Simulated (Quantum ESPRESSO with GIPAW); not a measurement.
# MoS2: 33S against the spacing of the layers: the anisotropy

Each layer is held rigid, and the layers are moved apart or together. GIPAW with PBEsol and plane-wave PAW files from pslibrary 1.0.0 recipes (Mo spn, S n), cutoffs 55 and 330 Ry, a 10×10×3 mesh in every shielding run (Quantum ESPRESSO with GIPAW, a patched development version), without spin-orbit coupling. The atoms are held where the series puts them. The cells were built for this series from an entry of the Crystallography Open Database for this compound, not from a prototype; it need not be the form that is stable at ambient conditions. σ∥ is along the axis of the site, [001].

One member of the series, MoS2 (P6_3/mmc) at 6.347 Å, as used in the shielding run:

```xyz
6
Lattice="3.1690 0.0000 0.0000 -1.5845 2.7444 0.0000 0.0000 0.0000 12.6937" Properties=species:S:1:pos:R:3 pbc="T T T"
Mo    1.5845    0.9148    9.5203
Mo    0.0000    1.8296    3.1734
S     1.5845    0.9148    4.7386
S     0.0000    1.8296   11.0854
S     1.5845    0.9148    1.6083
S     0.0000    1.8296    7.9551
```

```
spacing (Å)  mean bond at S (Å)  σ∥ − σ⊥ of S (ppm)
      5.546              2.4077             -211.17
      5.792              2.4077             -277.45
      5.977              2.4077             -304.73
      6.162              2.4077             -318.56
      6.347              2.4077                   ?
      6.593              2.4077             -321.62
      6.901              2.4077             -314.59
      7.394              2.4077             -304.33
      8.011              2.4077             -298.63
```

**Task.** Fit σ∥ − σ⊥ of S against x, the spacing in Å; judge whether a straight line is enough, and predict the withheld row (x = 6.347 Å).

1. The 8 known rows give Σx = 52.376, Σy = -2351.08, Σx² = 347.938960 and Σxy = -15496.44435.

2. Slope b = (nΣxy − ΣxΣy)/(nΣx² − (Σx)²) = -20.647 and intercept a = (Σy − bΣx)/n = -158.707 ppm.

3. Residuals y − a − bx, in the order of the table: +62.05, +0.85, -22.61, -32.62, -26.79, -13.40, +7.04, +25.48 ppm; r.m.s. 30 ppm, R² = 0.234. They bend, and a quadratic term takes much of them away: y = 1772.0348 − 600.6773 x + 42.92050 x², r.m.s. 17 ppm. Neither form follows the rows closely: the misfit is over a tenth of their range. The parabola has its minimum at x = 7.00, inside the range, and the rows turn too.

4. At x = 6.347 Å, inside the fitted range, the line gives -289.76 ppm and the parabola -311.44 ppm.

5. The run gives -323.32 ppm. The line misses by +33.56 ppm, the parabola by +11.88 ppm; that is within twice the r.m.s. of the parabola. Verdict: a line is not enough; the parabola both fits and predicts better.

Between neighbouring rows of the full table the slope is -27 ppm for 0.1 Å at the low end and +0.92 at the high end. The tensors are without the macroscopic shape term.

Measured cost of this study's runs, whether or not they are used above (PBEsol, MoS2, 6 atoms, cutoff 55 Ry), on shared hosts:

| program | run | k-mesh | hardware | runs | wall time |
| --- | --- | --- | --- | --- | --- |
| Quantum ESPRESSO's pw.x | SCF | 6×6×2 | 4 MPI ranks of Arm Neoverse V1 | 4 | 31 to 50 s each |
| Quantum ESPRESSO's pw.x | SCF | 10×10×3 | 4 MPI ranks of Arm Neoverse V1 | 4 | 70 to 84 s each |
| Quantum ESPRESSO's gipaw.x | NMR shieldings | 10×10×3 | 4 MPI ranks of Arm Neoverse V1 | 4 | 12 to 15 min each |
| Quantum ESPRESSO's pw.x | SCF | 6×6×2 | 4 MPI ranks of AMD EPYC 7R13 (Zen 3) | 1 | 45 s |
| Quantum ESPRESSO's pw.x | SCF | 10×10×3 | 4 MPI ranks of AMD EPYC 7R13 (Zen 3) | 1 | 2 min |
| Quantum ESPRESSO's gipaw.x | NMR shieldings | 10×10×3 | 4 MPI ranks of AMD EPYC 7R13 (Zen 3) | 1 | 10 min |
| Quantum ESPRESSO's pw.x | SCF | 6×6×2 | 4 MPI ranks of Arm Neoverse N1 | 1 | 62 s |
| Quantum ESPRESSO's pw.x | SCF | 10×10×3 | 4 MPI ranks of Arm Neoverse N1 | 1 | 2 min |
| Quantum ESPRESSO's gipaw.x | NMR shieldings | 10×10×3 | 4 MPI ranks of Arm Neoverse N1 | 1 | 21 min |
| Quantum ESPRESSO's pw.x | SCF | 6×6×2 | 4 MPI ranks of Arm Neoverse V2 | 3 | 24 to 27 s each |
| Quantum ESPRESSO's pw.x | SCF | 10×10×3 | 4 MPI ranks of Arm Neoverse V2 | 3 | 51 to 63 s each |
| Quantum ESPRESSO's gipaw.x | NMR shieldings | 10×10×3 | 4 MPI ranks of Arm Neoverse V2 | 3 | 9.7 to 10 min each |

Each time is that of one step. Some steps read the files of earlier runs, which need not all be listed here.

[Logs are printed without paths, hosts, clocks, repeated set-up lines and the standing remarks that a program may print on its own settings, such as how far it seeks lower states.]

[Hosts, paths, dates, database ids (printed as entryN), source tags and the programs' standing remarks are cut or masked in the printed files.]

[This study's Quantum ESPRESSO runs used a patched development version (8.0dev).]
